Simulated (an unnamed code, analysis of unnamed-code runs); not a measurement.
# V_S (site 2) in Li9S3N (Pm-3m): configuration coordinates and capture (+1/0)

How strongly does a change of charge at V_S (site 2) couple to the lattice of Li9S3N (Pm-3m)? We take a cell of 104 host atoms with 1 S taken out, with the states relaxed beforehand.

Program: the unnamed code. Level of theory: plane-wave PAW DFT, PBEsol; two charge states of a defect supercell on the line between their minima, with what follows for optical transitions and capture. Results are calculated unless marked as measured.

Most raw output is cut from this account.

## 1. The structure

The cell holds 103 atoms: 72 Li, 23 S and 8 N. Its edges and angles: a = 10.909 Å, b = 10.909 Å, c = 10.909 Å, α = 90.0°, β = 90.0°, γ = 90.0°. It derives from Li9S3N (space group Pm-3m). Nearest the centre at fractional (0.250, 0.250, 0.500): Li1 at 2.48 Å, Li3 at 2.48 Å, Li15 at 2.48 Å, Li8 at 2.48 Å, Li19 at 2.49 Å, Li9 at 2.49 Å, Li18 at 2.49 Å, Li17 at 2.49 Å.

The host's dielectric constants go in as inputs: 4.54 for the electrons alone, 11.18 with the ions, from a response run on this crystal (DFPT, PBEsol) at that run's own cell.

The cell's shortest repeat is 10.9 Å.

Found beforehand by place-levels on the two relaxed states: the level (+1/0) lies 1.15 eV above the valence top of a gap of 2.37 eV (PBEsol).

## 2. Charge 0 at its own minimum

This point is the zero of the line: the relaxed structure of the state that holds the electron.

File cc1.q0.l0/input.yaml:

```yaml
crystal:
  lattice:
    - [10.90945604, 0.0, 0.0]
    - [0.0, 10.90945604, 0.0]
    - [0.0, 0.0, 10.90945604]
  atoms:
    - { symbol: Li, position: [0.39019165267, 0.10949137346, 0.38974741595] }
    - { symbol: Li, position: [0.10695805291, 0.10725326335, 0.10821321527] }
    - { symbol: Li, position: [0.39039790956, 0.39077880245, 0.38966878263] }
    - { symbol: Li, position: [0.10686450851, 0.3927838722, 0.1081564031] }
    - { symbol: Li, position: [0.39251559867, 0.1072870781, 0.10810249002] }
    - { symbol: Li, position: [0.39261927805, 0.39303496882, 0.10808054927] }
    - { symbol: Li, position: [0.24977608402, 0.25038755047, 0.23764083112] }
    - { symbol: Li, position: [0.10896665327, 0.39057535609, 0.38959318332] }
    - { symbol: Li, position: [0.10905039363, 0.10928827951, 0.38932512949] }
    - { symbol: S, position: [0.24982869262, 0.25009555227, 5.916279e-05] }
    - { symbol: S, position: [0.00075988165, 0.24998854878, 0.24909249408] }
    - { symbol: S, position: [0.24973068559, 0.0010175903, 0.24918200305] }
    - { symbol: "N", position: [-0.00092353235, -0.00065278669, 9.656975e-05] }
    - { symbol: Li, position: [0.39259265997, 0.10719602483, 0.8921523427] }
    - { symbol: Li, position: [0.10911213786, 0.10946181487, 0.61042553583] }
    - { symbol: Li, position: [0.39262538004, 0.39279641819, 0.89206915102] }
    - { symbol: Li, position: [0.10902686259, 0.39096979435, 0.61079272732] }
    - { symbol: Li, position: [0.39079940956, 0.10910854184, 0.61088433801] }
    - { symbol: Li, position: [0.39063583248, 0.39082372631, 0.61080840392] }
    - { symbol: Li, position: [0.24983584978, 0.24985464213, 0.76238568164] }
    - { symbol: Li, position: [0.107134013, 0.39281612087, 0.89208957142] }
    - { symbol: Li, position: [0.10696549395, 0.10724883261, 0.89217117664] }
    - { symbol: S, position: [0.00092508788, 0.25005193351, 0.75090087779] }
    - { symbol: S, position: [0.24975813385, 0.00111274224, 0.75100493246] }
    - { symbol: "N", position: [0.00101619631, 0.00133281732, 0.50006076024] }
    - { symbol: Li, position: [0.39069962787, 0.60768050292, 0.39156354552] }
    - { symbol: Li, position: [0.1079354229, 0.60897656557, 0.10868090641] }
    - { symbol: Li, position: [0.39066464723, 0.89265759353, 0.3915692479] }
    - { symbol: Li, position: [0.10780198627, 0.89108883491, 0.10855713413] }
    - { symbol: Li, position: [0.39161284535, 0.60923210559, 0.10865171487] }
    - { symbol: Li, position: [0.39164747568, 0.89108838286, 0.10862845879] }
    - { symbol: Li, position: [0.24937645505, 0.7504431918, 0.25075845323] }
    - { symbol: Li, position: [0.10879827931, 0.89252051557, 0.39194293086] }
    - { symbol: Li, position: [0.10892993206, 0.60732355489, 0.39155690516] }
    - { symbol: S, position: [0.24969547864, 0.75006459379, 0.00010867098] }
    - { symbol: S, position: [8.210286e-05, 0.75001034143, 0.2506226588] }
    - { symbol: S, position: [0.24976493271, 0.49893976243, 0.24919004643] }
    - { symbol: "N", position: [-0.0009040886, 0.50066185657, 0.00010998033] }
    - { symbol: Li, position: [0.39166894187, 0.609003877, 0.89137383825] }
    - { symbol: Li, position: [0.10869783405, 0.60767361655, 0.6082304677] }
    - { symbol: Li, position: [0.39171659306, 0.89096698303, 0.89139129086] }
    - { symbol: Li, position: [0.10889919645, 0.89266506592, 0.60853895924] }
    - { symbol: Li, position: [0.39066973303, 0.60756677805, 0.60824133953] }
    - { symbol: Li, position: [0.39048064146, 0.89246370746, 0.60819028459] }
    - { symbol: Li, position: [0.24984351241, 0.74981226494, 0.74911161096] }
    - { symbol: Li, position: [0.10793838427, 0.89103646987, 0.8913377097] }
    - { symbol: Li, position: [0.10784422576, 0.60905371557, 0.89150323273] }
    - { symbol: S, position: [0.24970394996, 0.75004386416, 0.5000919877] }
    - { symbol: S, position: [-0.00011557331, 0.75000593614, 0.7495297769] }
    - { symbol: S, position: [0.24978122683, 0.49910202458, 0.75090573784] }
    - { symbol: "N", position: [0.00101172725, 0.49870490697, 0.49998461471] }
    - { symbol: Li, position: [0.89231750705, 0.10916000604, 0.39179757102] }
    - { symbol: Li, position: [0.60878706614, 0.10819187804, 0.10853119558] }
    - { symbol: Li, position: [0.89221619124, 0.39107194658, 0.39159385541] }
    - { symbol: Li, position: [0.60880873742, 0.39188470368, 0.10865111858] }
    - { symbol: Li, position: [0.8906811922, 0.10807785535, 0.10857692261] }
    - { symbol: Li, position: [0.89068814533, 0.39183612762, 0.10862116971] }
    - { symbol: Li, position: [0.74983004543, 0.24994756874, 0.25113126083] }
    - { symbol: Li, position: [0.60716365809, 0.39092246557, 0.39164434844] }
    - { symbol: Li, position: [0.60704037428, 0.10905845529, 0.39151967645] }
    - { symbol: S, position: [0.74972895927, 0.25007088458, -8.96245e-06] }
    - { symbol: S, position: [0.49867344228, 0.25005515434, 0.24907260166] }
    - { symbol: S, position: [0.74970023169, 0.00018325924, 0.25058047867] }
    - { symbol: "N", position: [0.50047371034, -0.00066031533, 3.475503e-05] }
    - { symbol: Li, position: [0.89076571789, 0.10820211236, 0.89139824338] }
    - { symbol: Li, position: [0.60753561154, 0.10915725129, 0.60819583482] }
    - { symbol: Li, position: [0.89097743064, 0.39175193295, 0.89146078899] }
    - { symbol: Li, position: [0.60741569606, 0.39091314044, 0.60822153438] }
    - { symbol: Li, position: [0.89228310275, 0.10911196269, 0.60847316064] }
    - { symbol: Li, position: [0.89229881912, 0.39078234233, 0.60819685452] }
    - { symbol: Li, position: [0.74974014872, 0.25017554362, 0.74927733543] }
    - { symbol: Li, position: [0.60883574261, 0.39205994728, 0.89147111155] }
    - { symbol: Li, position: [0.60874479955, 0.10819294938, 0.89140869802] }
    - { symbol: S, position: [0.74974192499, 0.25000987459, 0.49990798272] }
    - { symbol: S, position: [0.49882537752, 0.25006783323, 0.75094755949] }
    - { symbol: S, position: [0.74982335668, 0.00031840033, 0.74959268515] }
    - { symbol: "N", position: [0.49850344814, 0.00127766608, 0.50006306428] }
    - { symbol: Li, position: [0.89201364782, 0.60795956592, 0.39146419606] }
    - { symbol: Li, position: [0.60856454457, 0.60881161199, 0.10873929377] }
    - { symbol: Li, position: [0.89194173063, 0.8922581222, 0.39138582846] }
    - { symbol: Li, position: [0.60856783116, 0.89124603812, 0.10871917376] }
    - { symbol: Li, position: [0.89098311421, 0.60880932878, 0.10887901814] }
    - { symbol: Li, position: [0.89090616338, 0.89108035249, 0.10883164287] }
    - { symbol: Li, position: [0.74934326676, 0.75002823312, 0.25179838311] }
    - { symbol: Li, position: [0.60757382259, 0.89216303013, 0.39168660264] }
    - { symbol: Li, position: [0.60760649073, 0.60779255452, 0.39170268774] }
    - { symbol: S, position: [0.74979677507, 0.75000996639, 0.00010212334] }
    - { symbol: S, position: [0.49959845729, 0.75007569184, 0.25061646535] }
    - { symbol: S, position: [0.74972351029, 0.49987146314, 0.25060446407] }
    - { symbol: "N", position: [0.50048704759, 0.50081809467, 6.81608e-05] }
    - { symbol: Li, position: [0.89089708615, 0.60866672047, 0.8915623276] }
    - { symbol: Li, position: [0.60748126313, 0.6078426082, 0.6089280383] }
    - { symbol: Li, position: [0.89093531525, 0.89125763677, 0.89150509464] }
    - { symbol: Li, position: [0.60738800696, 0.89224883636, 0.60891512071] }
    - { symbol: Li, position: [0.89184032716, 0.60766093348, 0.60868938728] }
    - { symbol: Li, position: [0.89196437499, 0.89222232876, 0.60862814652] }
    - { symbol: Li, position: [0.74998731772, 0.74999623805, 0.74853052842] }
    - { symbol: Li, position: [0.60864830642, 0.89123879274, 0.89141173776] }
    - { symbol: Li, position: [0.60861396882, 0.60899342673, 0.89142303409] }
    - { symbol: S, position: [0.74975565487, 0.7500309711, 0.5001559105] }
    - { symbol: S, position: [0.49952232887, 0.75003637932, 0.74955324042] }
    - { symbol: S, position: [0.74984012846, 0.49968521814, 0.749530632] }
    - { symbol: "N", position: [0.49850513752, 0.49877827152, 0.50004199857] }
  host:
    repeats: [2, 2, 2]
    atoms:
      - { symbol: Li, position: [0.78303726, 0.21696274, 0.78303726] }
      - { symbol: Li, position: [0.21696274, 0.21696274, 0.21696274] }
      # ... 11 more atoms of the perfect host
basis:
  ecutwfc: 420
  xc_grid: 2
hamiltonian:
  xc: pbesol
kpoints:
  mp_grid: { grid: [1, 1, 1] }
scf:
  occupations: { method: fermi_dirac, width: 0.01 }
  max_iter: 100
output:
  forces: true
  charged_corrections:
    epsilon: 4.54
    static_epsilon: 11.18
    defect_position: [0.25, 0.25, 0.5]
  eigenvalues: true
checkpoint:
  read: "../q0.relax_smeared.run"
  write: "../cc1.q0.l0.run"
  compress: false
  write_wavefunctions: false
  write_every: 100000
```

The run is started by

```console
$ dft run input.yaml --threads 4 --pin off --max-ram 7536MiB --backend cpu --events-out ev --progress --plain --runs-dir out
```

The job ended after 11 s (4 threads of Arm Neoverse V1, shared host; peak memory 1.4 GiB; 43 s of CPU time).

## 3. Points between and beyond the minima

To see how much energy the lattice takes up, both states are solved on one line of structures that joins their minima and runs past them.

Structures on the straight line R(λ) = R₀ + λ (R₁ − R₀), with the centre of mass held: λ = 0 is the minimum of charge 0, λ = 1 that of charge +1. Each run starts from a saved state.

One of them, charge +1, moment 1, at λ = -1:

The input cc1.qp1_M1.lm1/input.yaml repeats cc1.q0.l0/input.yaml but for the atoms, which stand at λ = -1, and these sections:

```yaml
total_charge: 1
magnetization:
  spin_polarized: true
  initial_magnetization: 1
  spin_locking: { lock_magnetization: hard }
output:
  forces: true
  charged_corrections:
    epsilon: 4.54
    static_epsilon: 11.18
    defect_position: [0.25, 0.25, 0.5]
checkpoint:
  read: "../qp1_M1.relax_smeared.run"
  write: "../cc1.qp1_M1.lm1.run"
  compress: false
  write_wavefunctions: false
  write_every: 100000
```

Wall time 39 s (4 threads); peak memory 2.3 GiB.

One of them, charge 0, at λ = -1:

The input cc1.q0.lm1/input.yaml has the atoms of cc1.qp1_M1.lm1/input.yaml; these sections differ:

```yaml
checkpoint:
  read: "../q0.relax_smeared.run"
  write: "../cc1.q0.lm1.run"
  compress: false
  write_wavefunctions: false
  write_every: 100000
```

Left out against it: total_charge and magnetization.

Elapsed: 15 s, on 4 threads; peak memory 1.4 GiB; 58 s of CPU time.

Energies over each state's lowest point (eV):

```csv
λ,Q (amu½ Å),"charge +1, moment 1",charge 0
-1,-1.076,1.0873,0.2565
-0.5,-0.538,0.6056,0.0625
0,0.000,0.2655,0.0000
0.25,0.269,0.1482,0.0143
0.5,0.538,0.0653,0.0569
0.75,0.807,0.0162,0.1259
1,1.076,0.0000,0.2197
1.5,1.614,0.0623,0.4740
2,2.152,0.2424,0.8061
```

The 18 points took 7.1 min together, 15 s each at the median.

On a common scale the upper curve is charge +1 with an electron at the conduction bottom, so its minimum is set 1.22 eV (gap less level) over that of charge 0.

## 4. Analysis of the line

Each curve is fitted by a parabola E = ½ Ω² Q² through its own minimum; ħΩ is the phonon energy of the one effective mode and S = relaxation energy / ħΩ its Huang–Rhys factor.

ΔQ = 1.076 amu½ Å, ΔR = 0.374 Å, so the mode's mass is 8.3 amu.

```csv
state,ħΩ (meV),relaxation energy (eV),S,largest miss of the parabola (meV)
"charge +1, moment 1",44.1,0.266,6.02,27.1
charge 0,38.7,0.220,5.68,49.4
```

The fit is rough: for the upper state it misses by up to 27 meV, the two points next to the minimum give ħΩ = 43 meV, and relaxation energy and ΔQ alone give 44 meV; for the lower state it misses by up to 49 meV, the two points next to the minimum give ħΩ = 42 meV, and relaxation energy and ΔQ alone give 40 meV.

Move from the lower to the upper state's minimum by atom:

| atom | x (Å) | y (Å) | z (Å) | size |
| --- | --- | --- | --- | --- |
| Li1 | 0.075 | -0.074 | -0.050 | 0.117 |
| Li15 | -0.073 | -0.074 | 0.050 | 0.115 |
| Li3 | 0.073 | 0.072 | -0.049 | 0.114 |
| Li8 | -0.070 | 0.074 | -0.048 | 0.113 |
| Li9 | -0.071 | -0.071 | -0.045 | 0.110 |
| Li17 | -0.072 | 0.069 | 0.046 | 0.110 |
| Li19 | 0.070 | 0.071 | 0.045 | 0.109 |
| Li18 | 0.068 | -0.069 | 0.044 | 0.106 |
| Li20 | -0.001 | 0.002 | 0.056 | 0.056 |
| Li7 | 0.000 | -0.004 | -0.055 | 0.055 |
| Li34 | -0.003 | 0.038 | 0.006 | 0.039 |
| Li60 | 0.038 | -0.001 | 0.006 | 0.038 |

## 5. Vertical changes of charge, corrected

In an optical transition the ions can't follow, so only the electrons screen the change of charge; place-levels corrects the end points with that in mind.

File cc1.vertical.yaml:

```yaml
host:
  run: host.point.run
  levels_from: { run: edges.point.run }
states: [qp1_M1.point.run, q0.point.run]
geometry_from:
  qp1_M1.point.run: qp1_M1.relax_smeared.run
  q0.point.run: q0.relax_smeared.run
  host.point.run: host.relax.run
  cc1.qp1_M1.l1.run: qp1_M1.relax_smeared.run
  cc1.q0.l0.run: q0.relax_smeared.run
chemical_potentials:
  S:
    energy: -884.879081
    dataset: "<sha256 of the dataset>"
epsilon: 4.54
static_epsilon: 11.18
vertical:
  - { from: cc1.qp1_M1.l1.run, to: cc1.q0.l1.run, alignment: { sites: { defect_position: [0.25, 0.25, 0.5] } } }
  - { from: cc1.q0.l0.run, to: cc1.qp1_M1.l0.run, alignment: { sites: { defect_position: [0.25, 0.25, 0.5] } } }
```

The run is started by

```console
$ dft place-levels cc1.vertical.yaml -- --threads 4 --pin off --max-ram 7536MiB
```

Elapsed: 0.47 s, on 4 threads.

Vertical changes of charge, corrected (eV). The first two columns give the cost with the electron taken from or given to that edge; the vertical level is the first column, with its sign turned where an electron leaves. One-particle levels count from the valence top, with their correction in brackets; a star marks one that the program finds not clear of the host's bands.

```csv
charges,"cost, electron at the valence top","cost, electron at the conduction bottom",correction,"one-particle level, first charge",second charge
+1 to 0,1.58,-0.78,0.21,1.31 (-0.15),1.94 (+0.57)
0 to +1,-0.67,1.69,0.22,1.13 (+0.16),0.34 (-0.59)
```

## 6. Orbitals for the electron–phonon coupling

The coupling needs overlaps of orbitals at neighbouring structures, which the program takes from norm-conserving runs with a tight threshold. They are made at the minimum of charge 0, the less charged state, and at four steps along the line, two short and two twice as long. The cutoff is set under the files' recommended 1143 eV to save time; its effect on the coupling is not tested here.

The input cc1.nc0/input.yaml has the atoms of cc1.q0.l0/input.yaml; these sections differ:

```yaml
crystal:
  symmetry: { detect: false }
basis:
  xc_grid: 2
  ecutwfc: 820
hamiltonian:
  xc: pbesol
  pseudopotentials: { kind: nc }
scf:
  occupations: { method: fermi_dirac, width: 0.01 }
  max_iter: 120
  lower_state_search: "off"
  n_extra_bands: 72
  convergence: { dr2_threshold: "1.0e-12 eV" }
output:
  orbitals: { bands: [v30, c30], seedname: "../cc1.nc0" }
  eigenstates: { localisation: true }
checkpoint:
  write: "../cc1.nc0.run"
  compress: false
  write_wavefunctions: true
  write_every: 100000
```

Left out against it: crystal.host.

The run is started by

```console
$ dft run input.yaml --threads 4 --pin off --max-ram 7536MiB --backend cpu --events-out ev --progress --plain --runs-dir out
```

The job ended after 46 s (4 threads; peak memory 2.7 GiB).

Levels next to the filling edge (bands from 0):

```csv
spin,band,energy (eV),occupation,spread over (atoms)
both,191,3.323,2.00,16.0
both,192,3.334,2.00,20.2
both,193,3.411,2.00,25.1
both,194,3.432,2.00,20.6
both,195,3.433,2.00,20.6
both,196,4.590,2.00,19.3
both,197,5.885,0.00,86.6
both,198,5.988,0.00,89.8
both,199,6.488,0.00,64.4
both,200,7.101,0.00,16.3
both,201,7.129,0.00,36.1
```

The displaced runs:

```
Q (amu½ Å)    outcome  energy less the first (meV)  time
   -0.2768  converged                        16.24  42 s
   -0.1384  converged                         4.06  42 s
    0.1384  converged                         3.86  45 s
    0.2768  converged                        15.40  44 s
```

## 7. The coupling

The slope of the matrix element between the defect level and the band-edge states, along the line, is the coupling that drives capture.

File cc1.yaml:

```yaml
reference: cc1.nc0.orbitals
displaced: [cc1.nc1.orbitals, cc1.nc2.orbitals, cc1.nc3.orbitals, cc1.nc4.orbitals]
states: [v8, c8]
```

The run is started by

```console
$ dft overlap-orbitals cc1.yaml
```

Elapsed: 0.49 s, on 4 threads.

W = d⟨defect|H|band⟩/dQ in eV amu⁻½ Å⁻¹, root mean square over the states named: the first spread-out states under and over the defect level, with partners within 0.06 eV, five at most; they need not be the host's band edges:

| carrier | spin | defect level | edge states | \|W\| | \|W\| with the projectors' correction | fit error | slope of the defect level (same unit) |
| --- | --- | --- | --- | --- | --- | --- | --- |
| hole | both | v1 | v2 v3 v4 | 2.5e-4 | 2.5e-4 | 7.1e-7 | 0.424 |
| electron | both | v1 | c1 | 3.7e-5 | 3.5e-5 | 4.2e-7 | 0.424 |

The largest couplings of the defect level to single states of the window: c2 (+1.40 eV) 0.14, c7 (+2.61 eV) 0.053, c8 (+2.85 eV) 0.027, c3 (+1.90 eV) 0.019, c4 (+2.51 eV) 8.2e-4.

[end of part 1 of 2]

[Logs are printed without paths, hosts, clocks, repeated set-up lines and the standing remarks that a program may print on its own settings, such as how far it seeks lower states.]

[Hosts, paths, dates, database ids (printed as entryN), source tags and the programs' standing remarks are cut or masked in the printed files.]

[For some hosts the program warned that the k-mesh of the response run may be too coarse for force constants and the static dielectric constant; such warnings are not shown here.]
